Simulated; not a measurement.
# Bands by layer and vacuum level of the (111) face of CsCl-type TiAl (slab Ti9Al8)

Aim: the bands that angle-resolved photoemission would see on the (111) face of CsCl-type TiAl (slab Ti9Al8), and the vacuum level.

Calculated with an electronic-structure code; DFT, PBEsol, plane-wave PAW, default files, scalar-relativistic, in the first sound run; inputs show where later runs differ.

Most raw output is cut from this account.

## (1) Set-up

The cell holds 17 atoms: 9 Ti and 8 Al. Its edges and angles: a = 4.496 Å, b = 4.496 Å, c = 27.683 Å, α = 90.0°, β = 90.0°, γ = 60.0°. It derives from TiAl. How the cell was made: not stoichiometric; both faces alike. Regions: L1, 1 atom (1 Ti); L2, 1 atom (1 Al); L3, 1 atom (1 Ti); mid, 3 atoms (2 Al and 1 Ti); rest, 11 atoms (5 Al and 6 Ti). Vacuum lies along c.

## (2) Relaxing the atoms

Levels and vacuum steps follow bond lengths, so the atoms are relaxed first. 7 atoms are held to stand for the bulk.

Contents of input.yaml:

```yaml
crystal:
  lattice:
    - [4.4958754245, 0.0, 0.0]
    - [2.2479377122, 3.8935423298, 0.0]
    - [0.0, 0.0, 27.6834676494]
  atoms:
    - { symbol: Ti, position: [0.0, 0.0, 0.765202825] }
    - { symbol: Al, position: [0.333333333, 0.333333333, 0.732052472] }
    - { symbol: Ti, position: [0.666666667, 0.666666667, 0.698902119] }
    - { symbol: Al, position: [0.0, 0.0, 0.665751766] }
    - { symbol: Ti, position: [0.333333333, 0.333333333, 0.632601412] }
    - { symbol: Al, position: [0.666666667, 0.666666667, 0.599451059] }
    - { symbol: Ti, position: [0.0, 0.0, 0.566300706] }
    - { symbol: Al, position: [0.333333333, 0.333333333, 0.533150353] }
    - { symbol: Ti, position: [0.666666667, 0.666666667, 0.5] }
    - { symbol: Al, position: [0.0, 0.0, 0.466849647] }
    - { symbol: Ti, position: [0.333333333, 0.333333333, 0.433699294] }
    - { symbol: Al, position: [0.666666667, 0.666666667, 0.400548941] }
    - { symbol: Ti, position: [0.0, 0.0, 0.367398588] }
    - { symbol: Al, position: [0.333333333, 0.333333333, 0.334248234] }
    - { symbol: Ti, position: [0.666666667, 0.666666667, 0.301097881] }
    - { symbol: Al, position: [0.0, 0.0, 0.267947528] }
    - { symbol: Ti, position: [0.333333333, 0.333333333, 0.234797175] }
kpoints:
  mp_grid: { grid: [12, 12, 1] }
scf:
  occupations: { method: fermi_dirac, width: 0.05 }
  n_extra_bands: 14
hamiltonian:
  xc: pbesol
  pseudopotentials: { kind: paw }
output:
  forces: true
  write_potential: true
  volumetric_format: []
relax:
  f_tol: 0.03
  max_steps: 45
  constraints: [{ sites: [5, 6, 7, 8, 9, 10, 11] }]
```

On the command line:

```bash
dft run input.yaml --threads 4 --pin off --max-ram 14336MiB --backend cpu --events-out ev --progress --plain --runs-dir out
```

The job ended after 81 s (4 threads of Arm Neoverse V2, shared host; peak memory 1.6 GiB).

Relaxation path:

```csv
step,energy less that of the first step (eV),largest force component (eV/Å)
1,0.0000,1.3078
2,-0.4128,0.4068
3,-0.4611,0.1583
4,-0.4727,0.0757
5,-0.4740,0.0411
6,-0.4748,0.0051
```

Forces are held to the 12 operations that the run works with; a distortion that breaks them can't arise in this run.

The atoms that moved most (Å):

```csv
atom,dx,dy,dz,length
Ti1,0.000,0.000,-0.272,0.272
Ti17,0.000,0.000,0.272,0.272
Al16,0.000,0.000,-0.097,0.097
Al2,0.000,0.000,0.097,0.097
Al4,0.000,0.000,-0.096,0.096
Al14,0.000,0.000,0.096,0.096
Ti3,0.000,0.000,0.058,0.058
Ti15,0.000,0.000,-0.058,0.058
```

This step gave:

| Item | Value |
| --- | --- |
| free energy | -26461.3943 eV |
| energy at zero smearing | -26461.3074 eV |
| smearing term TS | 0.1739 eV |
| Fermi energy | 5.064 eV |
| symmetry operations | 12 |
| work function, upper face | 3.255 eV |
| work function, lower face | 3.255 eV |

The relaxation ends 28 meV an atom lower, with a largest force component of 0.0051 eV/Å on the free atoms.

## (3) Bands by layer

This is the main run. States are solved along the surface zone's path and weighed by where they lie along the normal, since photoemission sees the top layers.

Contents of input.yaml:

```yaml
crystal:
  lattice:
    - [4.4958754245, 0.0, 0.0]
    - [2.2479377122, 3.8935423298, 0.0]
    - [0.0, 0.0, 27.6834676494]
  atoms:
    - { symbol: Ti, position: [0.0, 0.0, 0.7553595876] }
    - { symbol: Al, position: [0.3333333333, 0.3333333333, 0.7355387746] }
    - { symbol: Ti, position: [0.6666666667, 0.6666666667, 0.7009796557] }
    - { symbol: Al, position: [0.0, 0.0, 0.6622942999] }
    - { symbol: Ti, position: [0.3333333333, 0.3333333333, 0.6313311518] }
    - { symbol: Al, position: [0.6666666667, 0.6666666667, 0.599451059] }
    - { symbol: Ti, position: [0.0, 0.0, 0.566300706] }
    - { symbol: Al, position: [0.3333333333, 0.3333333333, 0.533150353] }
    - { symbol: Ti, position: [0.6666666667, 0.6666666667, 0.5] }
    - { symbol: Al, position: [0.0, 0.0, 0.466849647] }
    - { symbol: Ti, position: [0.3333333333, 0.3333333333, 0.433699294] }
    - { symbol: Al, position: [0.6666666667, 0.6666666667, 0.400548941] }
    - { symbol: Ti, position: [0.0, 0.0, 0.3686688482] }
    - { symbol: Al, position: [0.3333333333, 0.3333333333, 0.3377057001] }
    - { symbol: Ti, position: [0.6666666667, 0.6666666667, 0.2990203443] }
    - { symbol: Al, position: [0.0, 0.0, 0.2644612254] }
    - { symbol: Ti, position: [0.3333333333, 0.3333333333, 0.2446404124] }
kpoints:
  mp_grid: { grid: [12, 12, 1] }
scf:
  occupations: { method: fermi_dirac, width: 0.05 }
  n_extra_bands: 17
hamiltonian:
  xc: pbesol
  pseudopotentials: { kind: paw }
output:
  forces: true
  write_potential: true
  volumetric_format: []
  dos:
    projected:
      site_lists:
        layer_1: [0]
        layer_2: [1]
        layer_3: [2]
        middle: [7, 8, 9]
        other_layers: [3, 4, 5, 6, 10, 11, 12, 13, 14, 15, 16]
    de: 0.05
    e_range: [-30, 12]
    method: { smearing: { sigma: 0.15, scheme: gaussian } }
  eigenstates:
    kpoints:
      - [-0.33333333, 0.33333333, 0.0]
      - [-0.375, 0.3125, 0.0]
      - [-0.41666667, 0.29166667, 0.0]
      - [-0.45833333, 0.27083333, 0.0]
      - [0.5, 0.25, 0.0]
      - [0.45833333, 0.22916667, 0.0]
      # [... 30 more points ...]
      - [-0.375, 0.25, 0.0]
      - [-0.35416667, 0.29166667, 0.0]
    e_range: [-8.0, 4.0]
    unfold:
      supercell_matrix: [[1, 0, 0], [0, 1, 0], [0, 0, 1]]
      layers:
        axis: 3
        edges: [0.10015, 0.318363, 0.426276, 0.573724, 0.681635, 0.899848]
```

Elapsed: 49 s, on 4 threads; peak memory 1.9 GiB.

This step gave:

```
Fermi energy                                   : 5.065 eV
zero of energy                                 : Fermi level
share of occupied states in no projected shell : 0.0142 of the occupied states in the window
DOS at the Fermi level                         : 21.00 states/eV/cell
work function, upper face                      : 3.254 eV
work function, lower face                      : 3.254 eV
```

A(k,E), total over k along the path and E. Zero: Fermi level.

Ten even steps from '0' (0.2 eV⁻¹) to '9' (13.1 eV⁻¹), each cell a mean:
```
999888887777877778999988889999
677888777765556777779999999876
888876654444444444556788888888
777765543333433334455566666777
655444444444444444455555555556
444444444444444443334445544444
333444334456666544444455444333
222334444444444455555555533222
222333455654445565554444332222
222223445445554444332222233222
333332222122222222111111122223
222222111111111111111111111222
222211111111111111111011111122
111011211000000001211111111111
111122111100000111122222221111
222222100000000000112222222222
333211111000000001111212222233
432111000000000000011221122234
111110010000000000001122222222
001101000000000000000112221100
000110000000000000001110000000
000011000000000000001000000000
```
Columns: k along the path (Å⁻¹) from 0 to 2.20; rows upwards: E (eV) from -7.7 to 0.876.

A(k,E), top over k along the path and E. Zero: Fermi level.

Values in eV⁻¹, 12 rows by 16 columns, each cell a mean:
```
1.86 2.18 2.17 2.05 1.90 1.58 1.38 1.44 1.73 1.96 2.08 2.15 2.12 2.16 2.07 1.82
2.30 2.28 2.05 1.68 1.38 1.39 1.45 1.44 1.35 1.45 1.71 1.98 2.14 2.06 2.13 2.28
1.73 1.52 1.40 1.50 1.69 1.82 1.88 1.86 1.78 1.65 1.61 1.66 1.71 1.78 1.79 1.75
0.85 1.07 1.24 1.11 1.03 1.11 1.20 1.17 1.06 1.02 1.18 1.31 1.29 1.14 0.94 0.83
0.72 0.74 0.87 1.19 1.45 1.39 1.18 1.26 1.46 1.38 1.04 0.75 0.67 0.70 0.70 0.71
0.67 0.62 0.60 0.61 0.55 0.59 0.74 0.68 0.54 0.52 0.46 0.40 0.39 0.48 0.60 0.67
0.49 0.43 0.35 0.25 0.26 0.27 0.24 0.25 0.28 0.26 0.30 0.33 0.32 0.33 0.41 0.49
0.30 0.32 0.38 0.38 0.27 0.19 0.16 0.17 0.22 0.33 0.41 0.44 0.43 0.42 0.37 0.30
0.80 0.73 0.51 0.35 0.24 0.20 0.20 0.20 0.21 0.29 0.41 0.58 0.65 0.68 0.75 0.80
0.39 0.34 0.32 0.30 0.27 0.27 0.27 0.27 0.27 0.27 0.32 0.37 0.41 0.41 0.39 0.39
0.09 0.16 0.23 0.24 0.28 0.29 0.28 0.28 0.29 0.26 0.24 0.21 0.20 0.18 0.13 0.09
0.03 0.06 0.13 0.18 0.22 0.22 0.20 0.21 0.22 0.21 0.16 0.10 0.05 0.04 0.04 0.03
```
Columns: k along the path (Å⁻¹) from 0 to 2.20; rows upwards: E (eV) from -7.7 to 0.876.

A(k,E), middle over k along the path and E. Zero: Fermi level.

Ten even steps from '_' (0.08 eV⁻¹) to '@' (3.81 eV⁻¹), each cell a mean:
```
@@@@%%######%%%%##****######****##%%@@@@@@@@@@%%%%@@@@@@@@@@
****####%%##**********++==++**********##@@@@@@@@@@@@%%##****
######****++++====------------------====++**##%%%%%%%%######
++++**++====--::..................::------==========++**++++
==========----::..................::----============----====
====--------====================----::::::------------======
----------------==++****####**++++====------------====------
::::::::::::------======================++++++++++==--::::::
..::::::--------======------========++++++++++++==::::......
......::----==++++++==================----::::::----::::::..
::::::::::::----::::::--------::::::..............::--::::::
::::::::::--::............................________....--::::
------::::................................____________..::--
......____........________________..........................
________..::........__________........................______
......::::::..______________________........::..::::::......
::--==--::..__________________________..::....::::::::----::
++==--......__________________________....::::........::--++
::::......______________________________....::::::::--------
__....______________________________________..------::..____
____....__________________________________....______________
________..______________________________....________________
```
Columns: k along the path (Å⁻¹) from 0 to 2.20; rows upwards: E (eV) from -7.7 to 0.876.

Peaks of A(k,E) at the labelled points: for each region the eleven nearest the zero at most, each over 6 % of that point's highest, and the highest may be left out; weight and spread sum the levels within three half widths or 0.3 eV, so near peaks share levels. Peaks of the spectral function, the first 40 of 90 rows:

```csv
point,weight on,E (eV),A (1/eV),weight near the peak,rms spread of levels (eV)
K,total,-6.08,6.336,6,0.175
K,total,-5.8,6.278,6,0.175
K,total,-5.14,4.11,4,0.3
K,total,-3.9,4.858,4,0.258
K,total,-3.14,4.844,4,0.234
K,total,-2.76,3.305,3,0.187
K,total,-2.16,4.407,3,0.265
K,total,-1.38,6.534,6,0.261
K,total,-0.8,9.295,11,0.391
K,total,-0.16,12.75,10,0.165
K,total,0.62,12.39,14,0.307
K,top,-5.72,0.589,1.083,0.335
K,top,-5.14,1.263,0.984,0.26
K,top,-3.88,0.582,0.523,0.282
K,top,-3.14,0.773,0.716,0.258
K,top,-2.74,0.647,0.979,0.417
K,top,-2.16,0.993,0.699,0.26
K,top,-1.38,1.123,1.133,0.275
K,top,-0.8,2.251,2.366,0.318
K,top,-0.4,2.365,3.336,0.343
K,top,-0.04,2.639,2.571,0.292
K,top,0.92,2.624,1.994,0.156
K,middle,-5.16,0.6,0.585,0.285
K,middle,-3.92,1.789,1.385,0.206
K,middle,-3.12,0.949,0.8,0.254
K,middle,-2.74,0.875,1.149,0.409
K,middle,-2.16,1.156,0.822,0.272
K,middle,-1.38,2.002,1.655,0.217
K,middle,-1.08,1.794,2.051,0.272
K,middle,-0.82,1.829,2.001,0.371
K,middle,-0.18,3.918,2.64,0.215
K,middle,0.6,3.927,4.027,0.231
Γ,total,-6.86,1.837,1,0
Γ,total,-5.94,1.872,1,0
Γ,total,-4.96,1.936,1,0
Γ,total,-3.92,2.213,1,0
Γ,total,-2.72,7.98,8,0.27
Γ,total,-2.28,5.984,8,0.362
Γ,total,-1.5,10.86,8,0.163
Γ,total,-0.7,8.075,6,0.256
```

The DOS has structure finer than the step of the table below, so its rows give means over 0.5 eV, whole bins alone (the curve runs from -10.9 to 0.675 eV). Peaks (eV: height): total -4.92: 8.13; Al 3p -4.92: 1.57, -2.12: 5.87; Al 3s -5.72: 2.63, -4.92: 3.45; Ti 4s -7.72: 1.04, -7.22: 1.03, -6.62: 1.04, -2.83: 1.04.

* holds the states left over by the projection beside any projected weight of its own. The DOS by E, zero at the Fermi level; means over each step; values in states/eV/cell:

```csv
E (eV),total,Ti 3d,Al 3p,Al 3s,Ti 4s,Ti 4p*
-10.0,0,0,0,0,0,0
-9.5,0.0105,0,3.6e-4,0.00321,0.00691,3.7e-5
-9.0,0.491,6.5e-4,0.0289,0.151,0.307,0.00251
-8.5,1.18,0.00627,0.137,0.377,0.646,0.0111
-8.0,1.58,0.0197,0.265,0.532,0.737,0.0214
-7.5,2.26,0.0554,0.467,0.806,0.897,0.0388
-7.0,2.64,0.112,0.620,1.01,0.842,0.0539
-6.5,3.58,0.242,0.877,1.50,0.879,0.0826
-6.0,4.69,0.532,1.11,2.20,0.731,0.119
-5.5,5.19,0.994,1.18,2.39,0.512,0.119
-5.0,6.39,1.83,1.28,2.75,0.424,0.112
-4.5,3.66,1.10,1.05,1.13,0.338,0.0501
-4.0,3.48,0.956,1.39,0.633,0.448,0.0501
-3.5,4.46,1.12,2.10,0.500,0.655,0.0816
-3.0,8.21,2.76,3.96,0.510,0.830,0.147
-2.5,11.8,4.80,5.48,0.525,0.745,0.212
-2.0,12.3,5.62,5.45,0.441,0.487,0.267
-1.5,12.3,7.12,4.34,0.227,0.249,0.336
-1.0,12.6,8.65,3.00,0.219,0.418,0.357
-0.5,14.7,11.8,1.92,0.0989,0.528,0.407
0.0,20.2,16.8,1.90,0.142,0.812,0.565
```

This run's widths, added to any smearing of the DOS itself: Gaussian 0.2 eV, Lorentzian 0.05 eV plus 0.08 an eV of depth. Table of intensity by binding energy, zero at the Fermi level; values in % of the maximum within 13 eV:

| binding energy (eV) | 21.2 eV | 60 eV | 1486.7 eV | 8047.8 eV | 9251.7 eV |
| --- | --- | --- | --- | --- | --- |
| -1.0 | 1.08 | 1.03 | 1.62 | 1.36 | 1.35 |
| -0.5 | 2.38 | 2.29 | 3.08 | 2.11 | 2.08 |
| 0.0 | 61.9 | 58.3 | 63.6 | 27.4 | 26.5 |
| 0.5 | 97.9 | 99.6 | 97.0 | 38.8 | 37.2 |
| 1.0 | 70.6 | 72.7 | 79.2 | 38.3 | 37.0 |
| 1.5 | 50.8 | 45.2 | 67.7 | 33.7 | 32.3 |
| 2.0 | 41.6 | 38.3 | 67.1 | 48.4 | 47.4 |
| 2.5 | 33.0 | 28.7 | 63.4 | 57.8 | 57.4 |
| 3.0 | 18.9 | 15.3 | 47.9 | 56.4 | 56.6 |
| 3.5 | 9.79 | 8.16 | 34.7 | 49.5 | 49.9 |
| 4.0 | 7.94 | 6.56 | 32.8 | 48.8 | 49.1 |
| 4.5 | 8.90 | 7.66 | 42.5 | 64.1 | 64.2 |
| 5.0 | 11.3 | 10.1 | 64.3 | 99.1 | 99.1 |
| 5.5 | 7.27 | 6.11 | 58.2 | 97.6 | 97.9 |
| 6.0 | 4.58 | 3.85 | 51.3 | 93.4 | 94.1 |
| 6.5 | 2.79 | 2.41 | 40.8 | 79.6 | 80.6 |
| 7.0 | 1.75 | 1.53 | 31.8 | 65.7 | 66.8 |
| 7.5 | 1.14 | 1.01 | 25.4 | 55.4 | 56.4 |
| 8.0 | 0.752 | 0.664 | 19.2 | 43.7 | 44.7 |
| 8.5 | 0.504 | 0.441 | 13.8 | 32.4 | 33.2 |
| 9.0 | 0.328 | 0.284 | 7.93 | 18.7 | 19.2 |
| 9.5 | 0.220 | 0.192 | 3.73 | 8.44 | 8.63 |
| 10.0 | 0.167 | 0.146 | 2.10 | 4.50 | 4.59 |
| 10.5 | 0.135 | 0.119 | 1.42 | 2.94 | 2.99 |

Maxima picked by a test of local sharpness, so broad peaks and shoulders can be missing; peaks within 0.45 eV of a curve's cut are left out. Valence peaks, by row:

| photon energy (eV) | binding energy (eV) | height (% of the maximum within 13 eV) | main shell | its share (%) |
| --- | --- | --- | --- | --- |
| 21.2 | 4.95 | 11.55 | Ti 3d | 90.67 |
| 21.2 | 0.4 | 100 | Ti 3d | 99.3 |
| 60 | 4.95 | 10.35 | Ti 3d | 85.12 |
| 60 | 0.5 | 100 | Ti 3d | 98.59 |
| 1487 | 5 | 64.68 | Al 3s | 70.83 |
| 1487 | 2 | 67.15 | Ti 3d | 52.39 |
| 1487 | 1.55 | 68 | Ti 3d | 64.26 |
| 1487 | 0.4 | 100 | Ti 3d | 82.46 |
| 1487 | 0.2 | 99.61 | Ti 3d | 82.71 |
| 8048 | 5.65 | 98.51 | Al 3s | 73.95 |
| 8048 | 5.05 | 100 | Al 3s | 79.2 |
| 8048 | 2.75 | 61.8 | Ti 4s | 52.65 |
| 8048 | 0.85 | 41.53 | Ti 4s | 47.3 |
| 8048 | 0.15 | 41.82 | Ti 4s | 57.19 |
| 9252 | 5.65 | 98.96 | Al 3s | 73.5 |
| 9252 | 5.05 | 100 | Al 3s | 78.94 |
| 9252 | 2.75 | 61.71 | Ti 4s | 54.68 |
| 9252 | 0.85 | 40.02 | Ti 4s | 50.85 |
| 9252 | 0.15 | 40.33 | Ti 4s | 61.59 |

The planar mean, electrostatic potential oscillates, so the rows of the table below give means over windows of 1.87 Å about each position, cut where the curve ends. Its maxima inside the range that stand out by 2 % of the span (Å: eV): 9.2: -4.25, 11.1: -4.92, 13.0: -4.81, 14.7: -4.81, 16.6: -4.92, 18.5: -4.25. Its minima: 6.9: -7.22, 10.1: -7.29, 12.3: -6.93, 14.1: -6.91, 15.4: -6.93, 17.6: -7.29, 20.8: -7.22.

From the Fermi level. The planar mean, electrostatic potential by z; means over each step:

z (Å), planar mean, electrostatic potential (eV) and a bar from the least value:
```
     0.94       3.25 ##############################
     2.81       3.25 ##############################
     4.68       2.93 #############################
     6.54      -3.97 #######
     8.42      -5.78 ##
    10.29      -6.32 
    12.16      -6.18 
    14.03      -6.17 
    15.90      -6.22 
    17.77      -6.18 
    19.64      -6.23 
    21.50      -2.19 #############
    23.38       3.11 ##############################
    25.25       3.25 ##############################
    27.11       3.25 ##############################
```

Shapes are the site's partial DOS without matrix elements, which overweights lines from ligand s bands. The intensity by emission energy less the core level's binding energy, zero at the Fermi level; read off at these points; values in % of the unpolarised maximum:

```csv
emission energy less the core level's binding energy (eV),Ti L-alpha,Al K-beta,"Al K-beta, E along x","Al K-beta, E along y","Al K-beta, E along z","Al L2,3"
-10.0,0.310,1.46,1.46,1.46,1.48,2.60
-9.0,0.472,3.10,3.06,3.06,3.19,9.71
-8.0,0.911,7.41,7.38,7.38,7.48,25.4
-7.0,2.19,14.1,14.1,14.1,14.1,47.5
-6.0,5.99,21.7,21.7,21.7,21.7,86.2
-5.0,12.7,26.4,26.8,26.8,25.5,97.3
-4.0,11.9,36.0,36.2,36.2,35.6,36.7
-3.0,27.1,75.1,77.5,77.5,70.2,25.8
-2.2,47.9,99.9,98.1,98.1,104,22.7
-2.0,52.2,98.8,96.4,96.4,103,20.9
-1.0,80.0,64.5,63.9,63.9,65.6,10.9
-0.4,99.4,40.7,43.1,43.1,35.2,5.85
0.0,64.6,23.7,24.7,24.7,20.3,3.64
1.0,3.67,4.45,4.50,4.50,4.23,0.668
```

Window up to 0.7 eV. Shell moments, by row:

| element | shell | occupied states an atom | centre of occupied part (eV) | rms width of occupied part (eV) | centre up to the window's top (eV) | rms width up to the window's top (eV) |
| --- | --- | --- | --- | --- | --- | --- |
| Ti | 4s | 0.6127 | -4.884 | 2.6 | -4.33 | 2.941 |
| Ti | 4p* | 0.151 | -2.468 | 2.145 | -1.594 | 2.236 |
| Ti | 3d | 3.046 | -1.647 | 1.487 | -0.8589 | 1.545 |
| Al | 3s | 1.004 | -5.326 | 1.697 | -5.242 | 1.819 |
| Al | 3p | 2.216 | -2.854 | 1.799 | -2.538 | 1.964 |

[end of part 1 of 2]

[Logs are printed without paths, hosts, clocks, repeated set-up lines and the standing remarks that a program may print on its own settings, such as how far it seeks lower states.]

[Hosts, paths, dates, database ids (printed as entryN), source tags and the programs' standing remarks are cut or masked in the printed files.]

[Maps of the electrostatic potential energy from the program leave out the sawtooth potential of an applied field or a dipole correction, so their vacuum need not be flat; work functions include it.]
